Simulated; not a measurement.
# The (100) face of bcc Ta (8-atom slab): surface electronic structure, part 2 of 2

How far below the vacuum do the levels of the (100) face of bcc Ta (8-atom slab) lie, and where along the normal do they sit? Spin–orbit coupling is left out of the bands unless a step names it.

DFT, PBEsol, plane-wave PAW, scalar-relativistic; PAW set soft_1.

So far, work function, upper face (eV): step 2 (relaxation) 3.87.

## 3. Layer-resolved bands, DOS and potential (continued)

Window up to 1.8 eV. Shell moments, by row:

| element | shell | occupied states an atom | centre of occupied part (eV) | rms width of occupied part (eV) | centre up to the window's top (eV) | rms width up to the window's top (eV) |
| --- | --- | --- | --- | --- | --- | --- |
| Ta | 6s | 0.8623 | -3.897 | 1.857 | -3.312 | 2.353 |
| Ta | 6p* | 0.1524 | -1.718 | 1.587 | -0.4444 | 1.811 |
| Ta | 5d | 3.982 | -1.847 | 1.226 | -1.156 | 1.604 |

The spectra weight each projected shell by its atomic cross section (Dirac–Hartree–Slater) and angular factor, for unpolarised light with the analyser at 54.7° from the beam. Broadening, on top of any smearing of the DOS itself: a Gaussian of 0.2 eV and a Lorentzian of 0.05 eV plus 0.05 times the binding energy (full widths), Fermi edge at 20 K. Each atom is damped by exp[−depth/(λ cos θ)], θ = 0° from the normal, λ from the universal curve. The files freeze Ta 4f, so the spectra stop above those lines. Curves are cut 10 eV under the photon energy, above any shell that the free atom's threshold puts out of reach, or at the lower edge of the window: 9.6 eV at 21.2 eV, 9.6 eV at 100 eV, 9.6 eV at 150 eV, 9.6 eV at 1486.7 eV and 9.6 eV at 9251.7 eV. A star in tables and legends marks shells that hold the states left over by the projection (1.7 % of the filled ones), a stand-in for orbitals that the files don't project on. Dipole terms alone, which is rough above 3 keV; no background, satellites or final-state effects.

How the area divides among the shells (%):

| shell | 21.2 eV | 100 eV | 150 eV | 1486.7 eV | 9251.7 eV |
| --- | --- | --- | --- | --- | --- |
| Ta 6s | 0.1 | 3.1 | 11.6 | 3.8 | 15.3 |
| Ta 5d | 99.7 | 96.7 | 87.8 | 95.9 | 83.9 |

Cross sections used, in Mb an electron:

| shell | 21.2 eV | 100 eV | 150 eV | 1486.7 eV | 9251.7 eV |
| --- | --- | --- | --- | --- | --- |
| Ta 6s | 0.025 | 0.0085 | 0.0056 | 2.3e-4 | 8.5e-6 |
| Ta 5d | 5.2 | 0.059 | 0.0093 | 0.0012 | 1.0e-5 |

Regions along c: top from 15.6 to 21.8 Å, middle from 10.0 to 14.5 Å.

States with weight above 0.08 nearest the zero at M of the zone, within the window kept, -7.7 to 2.1 eV (levels that the program groups as degenerate share a row):

| E (eV) | weight, total | weight, top | weight, middle |
| --- | --- | --- | --- |
| -3.56 | 2.00 | 0.63 | 0.25 |
| -2.38 | 2.00 | 0.60 | 0.76 |
| -1.66 | 2.00 | 0.29 | 0.90 |
| -1.65 | 2.00 | 0.12 | 1.49 |
| -1.45 | 2.00 | 0.45 | 0.65 |
| -1.43 | 2.00 | 0.62 | 0.32 |
| -1.26 | 2.00 | 0.84 | 0.17 |
| -0.93 | 2.00 | 0.67 | 0.54 |
| -0.22 | 2.00 | 0.45 | 0.71 |
| 0.84 | 2.00 | 0.26 | 1.21 |

States with weight above 0.08 nearest the zero at Γ of the zone, within the window kept, -7.7 to 2.1 eV (levels that the program groups as degenerate share a row):

| E (eV) | weight, total | weight, top | weight, middle |
| --- | --- | --- | --- |
| -0.32 | 1.00 | 0.19 | 0.31 |
| 0.02 | 1.00 | 0.49 | 0.01 |
| 0.05 | 1.00 | 0.48 | 0.01 |
| 0.43 | 1.00 | 0.34 | 0.16 |
| 0.51 | 1.00 | 0.41 | 0.05 |
| 0.63 | 2.00 | 0.12 | 1.50 |
| 0.64 | 2.00 | 0.35 | 0.76 |
| 0.77 | 2.00 | 0.78 | 0.14 |
| 0.90 | 2.00 | 0.82 | 0.23 |
| 1.36 | 1.00 | 0.28 | 0.40 |

States with weight above 0.08 nearest the zero at X of the zone, within the window kept, -7.7 to 2.1 eV (levels that the program groups as degenerate share a row):

| E (eV) | weight, total | weight, top | weight, middle |
| --- | --- | --- | --- |
| -3.40 | 2.00 | 0.89 | 0.16 |
| -1.61 | 2.00 | 0.51 | 0.67 |
| -1.39 | 2.00 | 0.58 | 0.43 |
| -1.28 | 2.00 | 0.65 | 0.25 |
| -1.05 | 2.00 | 0.56 | 0.49 |
| -0.30 | 2.00 | 0.48 | 0.99 |
| -0.23 | 2.00 | 0.51 | 0.88 |
| 0.73 | 2.00 | 0.39 | 0.84 |
| 0.85 | 2.00 | 0.37 | 0.72 |
| 1.68 | 2.00 | 0.36 | 0.83 |

The largest force component on a free atom is 0.041 eV/Å, a little over the usual target of 0.03 eV/Å. At the Fermi level the DOS is 8.15 states/eV a cell, and on the broadened curves Ta 5d holds 83 % of the total there.

## 4. Z+1 stand-in on atom 1

System of this step: Ta31W. The cell holds 32 atoms: 1 W and 31 Ta. Its edges and angles: a = 6.605 Å, b = 6.605 Å, c = 24.559 Å, α = 90.0°, β = 90.0°, γ = 90.0°. It derives from Ta. Regions: L1, 4 atoms (1 W and 3 Ta); L2, 4 atoms (4 Ta); L3, 4 atoms (4 Ta); mid, 8 atoms (8 Ta); rest, 12 atoms (12 Ta). Vacuum lies along c.

An atom with a screened core hole acts much like the next element, so total energies with that element on different sites give core-level shifts. The cell is repeated 2×2×1 to part the stand-in from its images.

Contents of input.yaml:

```yaml
crystal:
  lattice:
    - [6.60512, 0.0, 0.0]
    - [0.0, 6.60512, 0.0]
    - [0.0, 0.0, 24.55896]
  atoms:
    - { symbol: W, position: [0.5, 0.5, 0.7256981381] }
    - { symbol: Ta, position: [0.5, 1.0, 0.7256981381] }
    - { symbol: Ta, position: [1.0, 0.5, 0.7256981381] }
    - { symbol: Ta, position: [1.0, 1.0, 0.7256981381] }
    - { symbol: Ta, position: [0.25, 0.25, 0.6679971872] }
    - { symbol: Ta, position: [0.25, 0.75, 0.6679971872] }
    - { symbol: Ta, position: [0.75, 0.25, 0.6679971872] }
    - { symbol: Ta, position: [0.75, 0.75, 0.6679971872] }
[... 20 atom lines left out ...]
    - { symbol: Ta, position: [0.25, 0.25, 0.2743018619] }
    - { symbol: Ta, position: [0.25, 0.75, 0.2743018619] }
    - { symbol: Ta, position: [0.75, 0.25, 0.2743018619] }
    - { symbol: Ta, position: [0.75, 0.75, 0.2743018619] }
kpoints:
  mp_grid: { grid: [6, 6, 1] }
scf:
  occupations: { method: fermi_dirac, width: 0.05 }
  n_extra_bands: 10
hamiltonian:
  xc: pbesol
  pseudopotentials: { kind: paw, paw: { folder: soft_1 }, xc_functional: pbe }
output:
  forces: true
  write_potential: true
  volumetric_format: []
efield:
  axis: 3
  dipole_correction: true
```

Command:

```
dft run input.yaml --threads 8 --pin off --max-ram 22528MiB --backend cpu --events-out ev --progress --plain --runs-dir out
```

Run time: 1.8 min. Hardware: 8 threads of Intel Xeon at 2.80GHz (Skylake/Cascade Lake), shared host; peak memory 8 GiB; 12 min of CPU time.

Numbers from this step:

```yaml
free_energy: -314271.5241 eV
energy_at_zero_smearing: -314271.3903 eV
smearing_term_ts: 0.2676 eV
fermi_energy: 8.261 eV
symmetry_operations: 8
```

## 5. Z+1 stand-in on atom 5

System of this step: Ta31W. The cell holds 32 atoms: 31 Ta and 1 W. Its edges and angles: a = 6.605 Å, b = 6.605 Å, c = 24.559 Å, α = 90.0°, β = 90.0°, γ = 90.0°. It derives from Ta. Regions: L1, 4 atoms (4 Ta); L2, 4 atoms (1 W and 3 Ta); L3, 4 atoms (4 Ta); mid, 8 atoms (8 Ta); rest, 12 atoms (12 Ta). Vacuum lies along c.

The same swap on atom 5.

input.yaml, as its differences from that of step 4:

```diff
@@ -6,3 +6,3 @@
   atoms:
-    - { symbol: W, position: [0.5, 0.5, 0.7256981381] }
+    - { symbol: Ta, position: [0.5, 0.5, 0.7256981381] }
     - { symbol: Ta, position: [0.5, 1.0, 0.7256981381] }
@@ -10,3 +10,3 @@
     - { symbol: Ta, position: [1.0, 1.0, 0.7256981381] }
-    - { symbol: Ta, position: [0.25, 0.25, 0.6679971872] }
+    - { symbol: W, position: [0.25, 0.25, 0.6679971872] }
     - { symbol: Ta, position: [0.25, 0.75, 0.6679971872] }
```

Run time: 1.8 min. Hardware: 8 threads; peak memory 8.1 GiB; 12 min of CPU time.

This step gave:

```yaml
free_energy: -314272.3306 eV
energy_at_zero_smearing: -314272.1978 eV
smearing_term_ts: 0.2656 eV
fermi_energy: 8.278 eV
```

## 6. Z+1 stand-in on atom 9

System of this step: Ta31W. The cell holds 32 atoms: 31 Ta and 1 W. Its edges and angles: a = 6.605 Å, b = 6.605 Å, c = 24.559 Å, α = 90.0°, β = 90.0°, γ = 90.0°. It derives from Ta. Regions: L1, 4 atoms (4 Ta); L2, 4 atoms (4 Ta); L3, 4 atoms (1 W and 3 Ta); mid, 8 atoms (8 Ta); rest, 12 atoms (12 Ta). Vacuum lies along c.

The same swap on atom 9.

input.yaml, as its differences from that of step 5:

```diff
@@ -10,3 +10,3 @@
     - { symbol: Ta, position: [1.0, 1.0, 0.7256981381] }
-    - { symbol: W, position: [0.25, 0.25, 0.6679971872] }
+    - { symbol: Ta, position: [0.25, 0.25, 0.6679971872] }
     - { symbol: Ta, position: [0.25, 0.75, 0.6679971872] }
@@ -14,3 +14,3 @@
     - { symbol: Ta, position: [0.75, 0.75, 0.6679971872] }
-    - { symbol: Ta, position: [0.5, 0.5, 0.6014566311] }
+    - { symbol: W, position: [0.5, 0.5, 0.6014566311] }
     - { symbol: Ta, position: [0.5, 1.0, 0.6014566311] }
```

Run time: 2 min. Hardware: 8 threads; peak memory 8 GiB.

This step gave:

```
free energy             : -314272.1876 eV
energy at zero smearing : -314272.0588 eV
smearing term TS        : 0.2576 eV
Fermi energy            : 8.280 eV
```

## 7. Z+1 stand-in on atom 13

System of this step: Ta31W. The cell holds 32 atoms: 31 Ta and 1 W. Its edges and angles: a = 6.605 Å, b = 6.605 Å, c = 24.559 Å, α = 90.0°, β = 90.0°, γ = 90.0°. It derives from Ta. Regions: L1, 4 atoms (4 Ta); L2, 4 atoms (4 Ta); L3, 4 atoms (4 Ta); mid, 8 atoms (1 W and 7 Ta); rest, 12 atoms (12 Ta). Vacuum lies along c.

The same swap on atom 13.

input.yaml, as its differences from that of step 6:

```diff
@@ -14,3 +14,3 @@
     - { symbol: Ta, position: [0.75, 0.75, 0.6679971872] }
-    - { symbol: W, position: [0.5, 0.5, 0.6014566311] }
+    - { symbol: Ta, position: [0.5, 0.5, 0.6014566311] }
     - { symbol: Ta, position: [0.5, 1.0, 0.6014566311] }
@@ -18,3 +18,3 @@
     - { symbol: Ta, position: [1.0, 1.0, 0.6014566311] }
-    - { symbol: Ta, position: [0.25, 0.25, 0.533618687] }
+    - { symbol: W, position: [0.25, 0.25, 0.533618687] }
     - { symbol: Ta, position: [0.25, 0.75, 0.533618687] }
```

It took 1.7 min on 8 threads; peak memory 7.9 GiB.

Numbers from this step:

```yaml
free_energy: -314272.3454 eV
energy_at_zero_smearing: -314272.2240 eV
smearing_term_ts: 0.2429 eV
fermi_energy: 8.273 eV
```

## 8. Shifts from the Z+1 runs

An atom with a screened core hole acts like the next element, so the difference of two such total energies is the shift between the two sites; positive is more bound. Shifts count from the last listed atom of each element.

| atom | region | replaced by | shell meant | free energy (eV) | shift (eV) |
| --- | --- | --- | --- | --- | --- |
| Ta1 | layer 1 | W | 4f | -314271.524 | +0.82 |
| Ta5 | layer 2 | W | 4f | -314272.331 | +0.01 |
| Ta9 | layer 3 | W | 4f | -314272.188 | +0.16 |
| Ta13 | middle | W | 4f | -314272.345 | +0.00 |

The stand-in's nearest image is 6.6 Å away. The method gives no absolute levels and the same shift for every shell of an atom.

## 9. Results

```json
{"work function": "3.86 eV", "states held at the top": "0.02 eV at Γ (49 % on each face); 0.05 eV at Γ (48 % on each face); 0.51 eV at Γ (41 % on each face)", "Ta 5d centre of the filled part above −10 eV, from the plotted curve, middle": "-1.72 eV", "Ta 5d centre of the filled part above −10 eV, from the plotted curve, layer 1": "-1.74 eV", "Ta 5d centre of the filled part above −10 eV, from the plotted curve, layer 3": "-1.92 eV", "Ta core shifts among the listed atoms, from the last listed one": "+0.00 to +0.82 eV"}
```

What this shows: The Fermi level of the (100) face of bcc Ta (8-atom slab) lies 3.86 eV below the vacuum. 3 levels of weight over 0.3 between −3.0 and 2.1 eV at the labelled points keep to the outer layers (over 36 % in the top region, under 6 % in the middle), as surface states do (in so thin a slab a quantum-well level with a node in the middle can look the same); of these the nearest to the zero is at 0.02 eV (Γ). Core shifts by the Z+1 route: Ta +0.00 to +0.82 eV. Among the sites run, the most bound Ta 4f level is that of Ta1 (layer 1), bonded to 9 Ta; the least bound, 0.82 eV shallower, that of Ta13 (middle), bonded to 14 Ta. At 21.2 eV the valence spectrum has its highest listed peaks within 9.15 eV at 0.9 eV (Ta 5d), 1.6 eV (Ta 5d) and 3.0 eV (Ta 5d). At 1486.7 eV the valence spectrum has its highest listed peaks within 9.15 eV at 0.5 eV (Ta 5d), 0.9 eV (Ta 5d), 1.6 eV (Ta 5d) and 3.0 eV (Ta 5d). The shell named is the one with most of the intensity, cross sections included, not always the one with most states there. In the main run, from 1486.7 eV towards hard X-rays the Ta 6s share grows by 11 points, as its cross section falls more slowly with photon energy than those of the shells it gains on. Small or evenly spaced maxima in the DOS and spectra can be ripples of the k-mesh or the slab's few quantum-well levels. Spin–orbit coupling is left out, which matters for the heavy atoms here. The slab's own atoms span 11.1 Å, so bulk bands appear as a few quantum-well levels, and states of the two faces can mix. The program warns of density or levels in the vacuum in some of these runs, so vacuum levels and energy differences can be a little off.

[Logs are printed without paths, hosts, clocks, repeated set-up lines and the standing remarks that a program may print on its own settings, such as how far it seeks lower states.]

[Hosts, paths, dates, database ids (printed as entryN), source tags and the programs' standing remarks are cut or masked in the printed files.]

[Maps of the electrostatic potential energy from the program leave out the sawtooth potential of an applied field or a dipole correction, so their vacuum need not be flat; work functions include it.]
